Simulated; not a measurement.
# KBr (Fm-3m): vibrational entropy S against temperature, fitted and tested on a withheld row

System: KBr (Fm-3m), 1 K and 1 Br in the cell. Cell as run: a = 4.742, b = 4.742, c = 4.742 Å, angles 60.0, 60.0, 60.0°, 2 atoms. From the study “KBr (Fm-3m): from the cell to its phonons”.

Method: DFT PBE, scalar-relativistic, plane waves, PAW; PAW set soft_1. Settings shared by all rows: cutoff 420 eV, 8×8×8 k-mesh, 4×4×4 q-mesh, fixed occupations, PAW set soft 1. Without the field, the optical modes at Γ form one degenerate level at 100 cm⁻¹. With the macroscopic field of the longitudinal modes the top of the zone-centre spectrum lies at 151 cm⁻¹, against 100 cm⁻¹ without it. These are harmonic frequencies at zero temperature: anharmonic shifts, linewidths and thermal expansion are left out.

Harmonic thermodynamic functions per atom, from the density of states. Interpolated from a 4×4×4 q mesh.

The table, with one value held back:

| temperature (K) | vibrational entropy S (J/mol-atom/K) |
| --- | --- |
| 0 | 0.00 |
| 50 | 10.53 |
| 100 | 23.96 |
| 200 | 40.10 |
| 300 | 50.00 |
| 400 | 57.09 |
| 500 | 62.62 |
| 600 | 67.15 |
| 700 | ? |
| 800 | 74.30 |
| 900 | 77.24 |
| 1000 | 79.86 |

**Question.** Choose a law, fit it, and give the withheld vibrational entropy S (temperature = 700 K).

**Law.** At high temperature the harmonic entropy is S = 3R [ln(T/θ₀) + 1] + b/T², with kθ₀ the geometric mean of ħω, so S − 3R ln T is a straight line in 1/T² (3R = 24.943 J/(mol K), T in K). Only rows from 300 K up are used. In symbols, S − 3R ln T = c0 + c1 (10⁴/T²), with vibrational entropy S in J/mol-atom/K.

**Fit.** Least squares on 7 rows: the means are 0.0399084 for 10⁴/T² and -92.3927 for S − 3R ln T; the sums about the means are Sxx = 0.00797109 and Sxy = 0.0133728. So c1 = Sxy/Sxx = 1.6777 and c0 = -92.3927 − c1 × 0.0399084 = -92.4596.

| temperature (K) | 10⁴/T² | S − 3R ln T | computed | fit | computed − fit |
| --- | --- | --- | --- | --- | --- |
| 300 | 0.11111 | -92.2717 | 50.00 | 49.999 | 0.001 |
| 400 | 0.0625 | -92.3575 | 57.09 | 57.093 | -0.003 |
| 500 | 0.04 | -92.3935 | 62.62 | 62.621 | -0.001 |
| 600 | 0.027778 | -92.4112 | 67.15 | 67.148 | 0.002 |
| 800 | 0.015625 | -92.4369 | 74.30 | 74.304 | -0.004 |
| 900 | 0.012346 | -92.4349 | 77.24 | 77.236 | 0.004 |
| 1000 | 0.01 | -92.4429 | 79.86 | 79.860 | 0.000 |

The intercept is 3R (1 − ln θ₀), so θ₀ = exp(1 − c0/3R) = 111 K, or 76.9 cm⁻¹.

**Prediction.** At temperature = 700 K, 10⁴/T² = 0.020408, the fit gives S − 3R ln T = -92.4254, so the law predicts 70.981 J/mol-atom/K. The computed value is 70.98 J/mol-atom/K, within one unit of its last digit of the prediction. The row lies between fitted rows, so this is an interpolation.

Cost of the run (DFPT phonons, PBE, KBr, 2 atoms, k-mesh 8×8×8, cutoff 420 eV, q-mesh 4×4×4): 87 s of wall time on 4 threads of Arm Neoverse V1, shared host.

[Hosts, paths, dates, database ids (printed as entryN), source tags and the programs' standing remarks are cut or masked in the printed files.]
